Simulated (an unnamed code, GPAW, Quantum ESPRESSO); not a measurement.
# Simulated XPS, UPS and emission spectra of TiS2, part 8 of 9

What would valence photoemission of TiS2 look like, and what sets its shape?

unnamed code, Quantum ESPRESSO 7.5 and GPAW 26.7.0; DFT, PBEsol, plane-wave PAW, default files, scalar-relativistic (the session's first sound run).

So far. Step 5 (The same cell in Quantum ESPRESSO): The run ends at a pressure of -3.04 GPa, with forces up to 0.27 eV/Å. Step 8 (Quantum ESPRESSO: bands): Of the bands kept, 6 cross the Fermi level on this path.

## 10. GPAW with atomic orbitals

This step: DFT, PBEsol, PAW datasets of GPAW, numerical atomic orbitals (LCAO), scalar-relativistic (GPAW 26.7.0).

An atomic-orbital basis pays off in large cells; this run shows what it costs in accuracy.

Input file run.py:

```python
import json
import numpy as np
from ase import Atoms
from ase.parallel import paropen
from gpaw import GPAW, PW, FermiDirac, Mixer, MixerDif, setup_paths

setup_paths.insert(0, '.')
atoms = Atoms(['Ti', 'Ti', 'Ti', 'S', 'S', 'S', 'S', 'S', 'S'],
              cell=[[3.42053, 0.0, 0.0], [-1.710265, 2.962266, 0.0], [0.0, 0.0, 20.182872]],
              scaled_positions=[[0.0, 0.0, 0.145561], [0.0, 0.0, 0.854439], [0.0, 0.0, 0.5], [0.666667, 0.333333, 0.429805], [0.666667, 0.333333, 0.075568], [0.666667, 0.333333, 0.784249], [0.333333, 0.666667, 0.215751], [0.333333, 0.666667, 0.924432], [0.333333, 0.666667, 0.570195]],
              pbc=(True, True, True))
params = dict(mode='lcao',
              xc='PBEsol',
              kpts={'size': (12, 12, 2), 'gamma': True},
              occupations=FermiDirac(0.05),
              nbands=-22,
              maxiter=200,
              txt='gs.txt',
              basis='dzp',
              h=0.2)
atoms.calc = calc = GPAW(**params)
atoms.get_potential_energy()
ef = calc.get_fermi_level()
nk, ns = len(calc.get_ibz_k_points()), calc.get_number_of_spins()
out = dict(free=atoms.get_potential_energy(force_consistent=True), ef=ef, nel=calc.get_number_of_electrons(), cell=atoms.cell[:], frac=atoms.get_scaled_positions(wrap=False),
           eig=[[calc.get_eigenvalues(k, s) for k in range(nk)] for s in range(ns)], forces=atoms.get_forces(apply_constraint=False))
dense = calc.fixed_density(kpts={'size': (18, 18, 4), 'gamma': True}, txt='dos.txt')
out['eig_dense'] = [[dense.get_eigenvalues(k, s) for k in range(len(dense.get_ibz_k_points()))] for s in range(ns)]
dos = dense.dos(shift_fermi_level=False)
e = ef + np.arange(-28, 12, 0.05)
out['e'], out['dos'] = e - ef, dos.raw_dos(e, width=0.1)
kpts = [[0.0, 0.0, 0.0], [0.05, 0.0, 0.0], [0.1, 0.0, 0.0], [0.15, 0.0, 0.0], ..., [0.333333, 0.333333, 0.0]]  # list cut here
bands = calc.fixed_density(kpts=kpts, symmetry='off', txt='bands.txt')
out['band_e'] = [[bands.get_eigenvalues(k, s) for k in range(len(kpts))] for s in range(ns)]
with paropen('out.json', 'w') as f:
    json.dump(out, f, default=lambda a: a.tolist())
```

On the command line:

```sh
gpaw-setup -f PBEsol Ti > setup.log
gpaw-setup -f PBEsol S > setup.log
OMP_NUM_THREADS=1 mpirun -n 4 gpaw python run.py > run.log
```

Numbers of over 12 decimals in the logs are rounded to 6 here.

The log of the run:

```text
__  _  _
 | _ |_)|_||  |
 |__||  | ||/\| - 26.7.0

units:  Angstrom and eV
cores:  4
OpenMP: True

Versions:

Paths:

Git-hashes:

OMP_NUM_THREADS: 1

Environment variables:
  GPAW_CPUPY:          False
  GPAW_DEBUG:          False
  GPAW_MPI_BACKEND:    cgpaw
  GPAW_MPI_OPTIONS:    None
  GPAW_NO_C_EXTENSION: False
  GPAW_NO_GPU_MPI:     False
  GPAW_TRACE:          False
  GPAW_USE_GPUS:       False

Input parameters:
  mode=LCAO(),
  basis={'default': 'dzp'},
  h=0.2,
  kpts=MonkhorstPack(size=(12, 12, 2), gamma=True),
  maxiter=200,
  nbands=-22,
  occupations=Occupations(name='fermi-dirac', width=0.05, fixmagmom=False),
  xc=XC(name='PBEsol')

         S

       Ti
            S

         S

       Ti
            S

         S

       Ti

            S

Atoms  # Å, Bohr magnetons
|   | symbol |         x |        y |         z |    initial magnetic moments |
|---|--------|-----------|----------|-----------|-----------------------------|
| 0 |     Ti |  0.000000 | 0.000000 |  2.937839 | ( 0.0000,  0.0000,  0.0000) |
| 1 |     Ti |  0.000000 | 0.000000 | 17.245033 | ( 0.0000,  0.0000,  0.0000) |
| 2 |     Ti |  0.000000 | 0.000000 | 10.091436 | ( 0.0000,  0.0000,  0.0000) |
| 3 |      S |  1.710267 | 0.987421 |  8.674699 | ( 0.0000,  0.0000,  0.0000) |
| 4 |      S |  1.710267 | 0.987421 |  1.525179 | ( 0.0000,  0.0000,  0.0000) |
| 5 |      S |  1.710267 | 0.987421 | 15.828397 | ( 0.0000,  0.0000,  0.0000) |
| 6 |      S | -0.000002 | 1.974845 |  4.354475 | ( 0.0000,  0.0000,  0.0000) |
| 7 |      S | -0.000002 | 1.974845 | 18.657693 | ( 0.0000,  0.0000,  0.0000) |
| 8 |      S | -0.000002 | 1.974845 | 11.508173 | ( 0.0000,  0.0000,  0.0000) |

Unit cell  # Å
| periodic |         x |        y |         z |   lengths |     angles |
|----------|-----------|----------|-----------|-----------|------------|
|      yes |  3.420530 | 0.000000 |  0.000000 |  3.420530 |  90.000000 |
|      yes | -1.710265 | 2.962266 |  0.000000 |  3.420530 |  90.000000 |
|      yes |  0.000000 | 0.000000 | 20.182872 | 20.182872 | 119.999999 |

Number of symmetries: 2
Symmetry operations  # r_c * U_cc + t_c -> r_c
|   | kind |            matrix            |
|---|------|------------------------------|
| 0 |  E   |  1, 0, 0,  0, 1, 0,  0, 0, 1 |
| 1 |  i   | -1, 0, 0,  0,-1, 0,  0, 0,-1 |

BZ-sampling:
  Number of BZ points: 288
  Number of IBZ points: 148

  Monkhorst-Pack size: [12, 12, 2]
  Monkhorst-Pack shift: [0.041667, 0.041667, 0.25]

K-points  # in reciprocal-cell coordinates
|     |                                coordinates |     weight |
|-----|--------------------------------------------|------------|
|   0 | ( -0.00000000,  -0.00000000,   0.00000000) | 0.00347222 |
|   1 | ( -0.00000000,  -0.00000000,   0.50000000) | 0.00347222 |
|   2 | ( -0.00000000,   0.08333333,   0.00000000) | 0.00694444 |
|   3 | ( -0.00000000,   0.08333333,   0.50000000) | 0.00694444 |
|   4 | ( -0.00000000,   0.16666667,   0.00000000) | 0.00694444 |
|   5 | ( -0.00000000,   0.16666667,   0.50000000) | 0.00694444 |
|   6 | ( -0.00000000,   0.25000000,   0.00000000) | 0.00694444 |
|   7 | ( -0.00000000,   0.25000000,   0.50000000) | 0.00694444 |
|   8 | ( -0.00000000,   0.33333333,   0.00000000) | 0.00694444 |
|   9 | ( -0.00000000,   0.33333333,   0.50000000) | 0.00694444 |
| ... |                                            |            |
| 147 | (  0.50000000,   0.50000000,   0.50000000) | 0.00347222 |

basis functions: 165
Spin-components: 1 (collinear spins)
Bands:           58
Projectors:      48
Spin-degeneracy: 2
Datatype:        <class 'complex'>

  Storage: CPU
  Wave functions: 22_661_760 bytes (5_665_440 per core)

Parallelization:
  kpt:    4
  domain: 1
  band:   1

Density:
  Valence electrons: 72.0
  Components: 1
  Grid points: [ 16  16 100]
  Charge: 0.0  # |e|

Potential:
  Grid points: [ 16  16 100]

species:
  Ti:
    name:    Titanium
    Z:       22.0
    valence: 12
    core:    10
    charge:  0.0  # [|e|]
    compensation charges:
      type: gauss
      rc: 0.38  # [Å]
      lmax: 2
    cutoffs:
      filter: 2.23  # [Å]
      core: 1.02  # [Å]
    projectors
    | kind |    occ | energy [eV] | rcut [Å] |
    |------|--------|-------------|----------|
    |   3s |  2.000 |     -62.441 |    1.270 |
    |   4s |  2.000 |      -4.477 |    1.270 |
    |   3p |  6.000 |     -38.776 |    1.058 |
    |   4p |  0.000 |      -1.449 |    1.058 |
    |   3d |  2.000 |      -4.275 |    1.058 |
    |    d |        |      22.937 |    1.058 |

    LCAO basis set for Ti:
      Name: dzp
      File: Ti.dzp.basis.gz
      Number of radial functions: 11
      Number of spherical harmonics: 29
        l=0, rc=3.4375 Bohr: 3s-sz confined orbital
        l=0, rc=9.9062 Bohr: 4s-sz confined orbital
        l=1, rc=3.8906 Bohr: 3p-sz confined orbital
        l=1, rc=13.1094 Bohr: 4p-sz confined orbital
        l=2, rc=6.6250 Bohr: 3d-sz confined orbital
        l=0, rc=2.1406 Bohr: 3s-dz split-valence wave
        l=0, rc=6.0156 Bohr: 4s-dz split-valence wave
        l=1, rc=2.3125 Bohr: 3p-dz split-valence wave
        l=1, rc=8.1094 Bohr: 4p-dz split-valence wave
        l=2, rc=3.8594 Bohr: 3d-dz split-valence wave
        l=1, rc=9.9062 Bohr: p-type Gaussian polarization
      Number of RI-basis functions 0

  S:
    name:    Sulfur
    Z:       16.0
    valence: 6
    core:    10
    charge:  0.0  # [|e|]
    compensation charges:
      type: gauss
      rc: 0.24  # [Å]
      lmax: 2
    cutoffs:
      filter: 1.77  # [Å]
      core: 1.66  # [Å]
    projectors
    | kind |    occ | energy [eV] | rcut [Å] |
    |------|--------|-------------|----------|
    |   3s |  2.000 |     -17.192 |    0.974 |
    |   3p |  4.000 |      -6.978 |    0.979 |
    |    s |        |      10.020 |    0.974 |
    |    p |        |      20.234 |    0.979 |
    |    d |        |       0.000 |    0.900 |

    LCAO basis set for S:
      Name: dzp
      File: S.dzp.basis.gz
      Number of radial functions: 5
      Number of spherical harmonics: 13
        l=0, rc=5.5156 Bohr: 3s-sz confined orbital
        l=1, rc=6.9375 Bohr: 3p-sz confined orbital
        l=0, rc=3.0469 Bohr: 3s-dz split-valence wave
        l=1, rc=3.9375 Bohr: 3p-dz split-valence wave
        l=2, rc=6.9375 Bohr: d-type Gaussian polarization
      Number of RI-basis functions 0

Reference energy: -134634.438922  # eV

eigensolver:
  <gpaw.new.lcao.eigensolver.LCAOEigensolver object at 0x702c6a52180>
density mixing:
  MSR1-Mixer
  Pratt-step length: 0.05
  Maximum mixing coefficient: 0.75
  Old densities: 10
  SVD Regularization: 0.005
[...]
BZ-sampling:
  Number of BZ points: 288
  Number of IBZ points: 148

  Monkhorst-Pack size: [12, 12, 2]
  Monkhorst-Pack shift: [0.041667, 0.041667, 0.25]

K-points  # in reciprocal-cell coordinates
|     |                                coordinates |     weight |
|-----|--------------------------------------------|------------|
|   0 | ( -0.00000000,  -0.00000000,   0.00000000) | 0.00347222 |
|   1 | ( -0.00000000,  -0.00000000,   0.50000000) | 0.00347222 |
|   2 | ( -0.00000000,   0.08333333,   0.00000000) | 0.00694444 |
|   3 | ( -0.00000000,   0.08333333,   0.50000000) | 0.00694444 |
|   4 | ( -0.00000000,   0.16666667,   0.00000000) | 0.00694444 |
|   5 | ( -0.00000000,   0.16666667,   0.50000000) | 0.00694444 |
|   6 | ( -0.00000000,   0.25000000,   0.00000000) | 0.00694444 |
|   7 | ( -0.00000000,   0.25000000,   0.50000000) | 0.00694444 |
|   8 | ( -0.00000000,   0.33333333,   0.00000000) | 0.00694444 |
|   9 | ( -0.00000000,   0.33333333,   0.50000000) | 0.00694444 |
| ... |                                            |            |
| 147 | (  0.50000000,   0.50000000,   0.50000000) | 0.00347222 |

basis functions: 165
Spin-components: 1 (collinear spins)
Bands:           58
Projectors:      48
Spin-degeneracy: 2
Datatype:        <class 'complex'>

  Storage: CPU
  Wave functions: 22_661_760 bytes (5_665_440 per core)

Parallelization:
  kpt:    4
  domain: 1
  band:   1

Density:
  Valence electrons: 72.0
  Components: 1
  Grid points: [ 16  16 100]
  Charge: 0.0  # |e|

Potential:
  Grid points: [ 16  16 100]

species:
  Ti:
    name:    Titanium
    Z:       22.0
    valence: 12
    core:    10
    charge:  0.0  # [|e|]
    compensation charges:
      type: gauss
      rc: 0.38  # [Å]
      lmax: 2
    cutoffs:
      filter: 2.23  # [Å]
      core: 1.02  # [Å]
    projectors
    | kind |    occ | energy [eV] | rcut [Å] |
    |------|--------|-------------|----------|
    |   3s |  2.000 |     -62.441 |    1.270 |
    |   4s |  2.000 |      -4.477 |    1.270 |
    |   3p |  6.000 |     -38.776 |    1.058 |
    |   4p |  0.000 |      -1.449 |    1.058 |
    |   3d |  2.000 |      -4.275 |    1.058 |
    |    d |        |      22.937 |    1.058 |

    LCAO basis set for Ti:
      Name: dzp
      File: Ti.dzp.basis.gz
      Number of radial functions: 11
      Number of spherical harmonics: 29
        l=0, rc=3.4375 Bohr: 3s-sz confined orbital
        l=0, rc=9.9062 Bohr: 4s-sz confined orbital
        l=1, rc=3.8906 Bohr: 3p-sz confined orbital
        l=1, rc=13.1094 Bohr: 4p-sz confined orbital
        l=2, rc=6.6250 Bohr: 3d-sz confined orbital
        l=0, rc=2.1406 Bohr: 3s-dz split-valence wave
        l=0, rc=6.0156 Bohr: 4s-dz split-valence wave
        l=1, rc=2.3125 Bohr: 3p-dz split-valence wave
        l=1, rc=8.1094 Bohr: 4p-dz split-valence wave
        l=2, rc=3.8594 Bohr: 3d-dz split-valence wave
        l=1, rc=9.9062 Bohr: p-type Gaussian polarization
      Number of RI-basis functions 0

  S:
    name:    Sulfur
    Z:       16.0
    valence: 6
    core:    10
    charge:  0.0  # [|e|]
    compensation charges:
      type: gauss
      rc: 0.24  # [Å]
      lmax: 2
    cutoffs:
      filter: 1.77  # [Å]
      core: 1.66  # [Å]
    projectors
    | kind |    occ | energy [eV] | rcut [Å] |
    |------|--------|-------------|----------|
    |   3s |  2.000 |     -17.192 |    0.974 |
    |   3p |  4.000 |      -6.978 |    0.979 |
    |    s |        |      10.020 |    0.974 |
    |    p |        |      20.234 |    0.979 |
    |    d |        |       0.000 |    0.900 |

    LCAO basis set for S:
      Name: dzp
      File: S.dzp.basis.gz
      Number of radial functions: 5
      Number of spherical harmonics: 13
        l=0, rc=5.5156 Bohr: 3s-sz confined orbital
        l=1, rc=6.9375 Bohr: 3p-sz confined orbital
        l=0, rc=3.0469 Bohr: 3s-dz split-valence wave
        l=1, rc=3.9375 Bohr: 3p-dz split-valence wave
        l=2, rc=6.9375 Bohr: d-type Gaussian polarization
      Number of RI-basis functions 0

Reference energy: -134634.438922  # eV

eigensolver:
  <gpaw.new.lcao.eigensolver.LCAOEigensolver object at 0x702c6b88050>
density mixing:
  MSR1-Mixer
  Pratt-step length: 0.05
  Maximum mixing coefficient: 0.75
  Old densities: 10
  SVD Regularization: 0.005
  Good broyden scale: 1.0
  Trust region scale: 1.0
  Backstep threshold: 4.0
  History deletion threshold: 6.0
  Fourier metric: weight=20.0, sigma=0.015

occupation numbers:
  Fermi-Dirac:
    width: 0.0500  # eV

FastPoissonSolver using
    Stencil: 8*3+1=25 point O(h^6) finite-difference Laplacian
    FFT axes: [np.int64(0), np.int64(1), np.int64(2)]
    FST axes: []

xc functional:
  name: PBEsol with 2 nearest neighbor stencil
interpolation: tri-quintic # 5. degree polynomial

convergence criteria:
- Maximum [total energy] change in last 3 cyles: 0.0005 eV / valence electron
- Maximum integral of absolute [dens]ity change: 0.0001 electrons / valence electron
- Maximum integral of absolute [eigenst]ate change: 4e-08 eV^2 / valence electron
maximum number of iterations: 200

SCF iterations
|iter     |      energy | eigst |  dens |
|---------|-------------|-------|-------|
|iter:   1|  -59.718644 |      c|       |
|iter:   2|  -59.051188 |      c| -1.16 |
|iter:   3|  -57.823548 |      c| -1.21 |
|iter:   4|  -57.817127 |      c| -1.59 |
|iter:   5|  -58.055685 |      c| -1.82 |
|iter:   6|  -57.886103 |      c| -1.73 |
|iter:   7|  -57.808611 |      c| -1.95 |
|iter:   8|  -57.797833 |      c| -2.29 |
|iter:   9|  -57.791912c|      c| -2.54 |
|iter:  10|  -57.791379c|      c| -2.93 |
|iter:  11|  -57.791347c|      c| -3.38 |
|iter:  12|  -57.791306c|      c| -3.59 |
|iter:  13|  -57.791293c|      c| -4.11c|

Converged in 13 steps
Energy contributions relative to reference atoms: (reference = -134634.438922)

Energy contributions:
  Kinetic:          60.920198
  Coulomb:         -68.631371
  Zero:              0.982822
  External:          0.000000
  Xc:              -51.057666
  Entropy:          -0.010550
  Spinorbit:         0.000000
  ----------------------------
  Free energy:     -57.796568
  Extrapolated:    -57.791293

dipole moment: (-16.443803, -28.481503, 0.000000)  # |e|*Ang

Fermi level: 3.961
Eigenvalues  # (at kpt = [-0.000, -0.000, 0.000])
| band index |      eig [eV] | occ [0-2] |
|------------|---------------|-----------|
|          0 |       -53.477 |     2.000 |
|        ... |               |           |
|         22 |         1.144 |     2.000 |
|         23 |         1.155 |     2.000 |
|         24 |         1.156 |     2.000 |
|         25 |         1.157 |     2.000 |
|         26 |         1.158 |     2.000 |
|         27 |         2.181 |     2.000 |
|         28 |         2.554 |     2.000 |
|         29 |         3.244 |     2.000 |
|         30 |         3.983 |     0.782 |
|         31 |         3.985 |     0.772 |
|         32 |         4.017 |     0.491 |
|         33 |         4.019 |     0.483 |
|         34 |         4.033 |     0.383 |
|         35 |         4.034 |     0.377 |
|         36 |         4.377 |     0.000 |
|         37 |         4.377 |     0.000 |
|        ... |               |           |
|         57 |        12.418 |     0.000 |

No gap
No difference between direct/indirect transitions

Forces  # eV/Ang
|        x |        y |        z |
|----------|----------|----------|
| -0.00006 |  0.00003 |  0.00108 |  # Ti   0
|  0.00006 | -0.00003 | -0.00108 |  # Ti   1
|  0.00000 |  0.00000 |  0.00000 |  # Ti   2
| -0.00076 |  0.00041 |  0.06644 |  # S    3
| -0.00074 |  0.00040 | -0.05089 |  # S    4
| -0.00076 |  0.00041 |  0.03099 |  # S    5
|  0.00076 | -0.00041 | -0.03099 |  # S    6
|  0.00074 | -0.00040 |  0.05089 |  # S    7
|  0.00076 | -0.00041 | -0.06644 |  # S    8

```

Numbers from this step:

| Property | Result |
| --- | --- |
| free energy | -57.7966 eV |
| Fermi energy | 3.961 eV |
| DOS at the Fermi level | 0.831 states/eV/cell |

(Continued in part 9 of 9.)

[Logs are printed without paths, hosts, clocks, repeated set-up lines and the standing remarks that a program may print on its own settings, such as how far it seeks lower states.]

[Hosts, paths, dates, database ids (printed as entryN), source tags and the programs' standing remarks are cut or masked in the printed files.]

[Maps of the electrostatic potential energy from the unnamed code leave out the sawtooth potential of an applied field or a dipole correction, so their vacuum need not be flat; work functions include it.]

[Peak lists hold at most the 14 tallest peaks of each spectrum; further lines can be left out.]
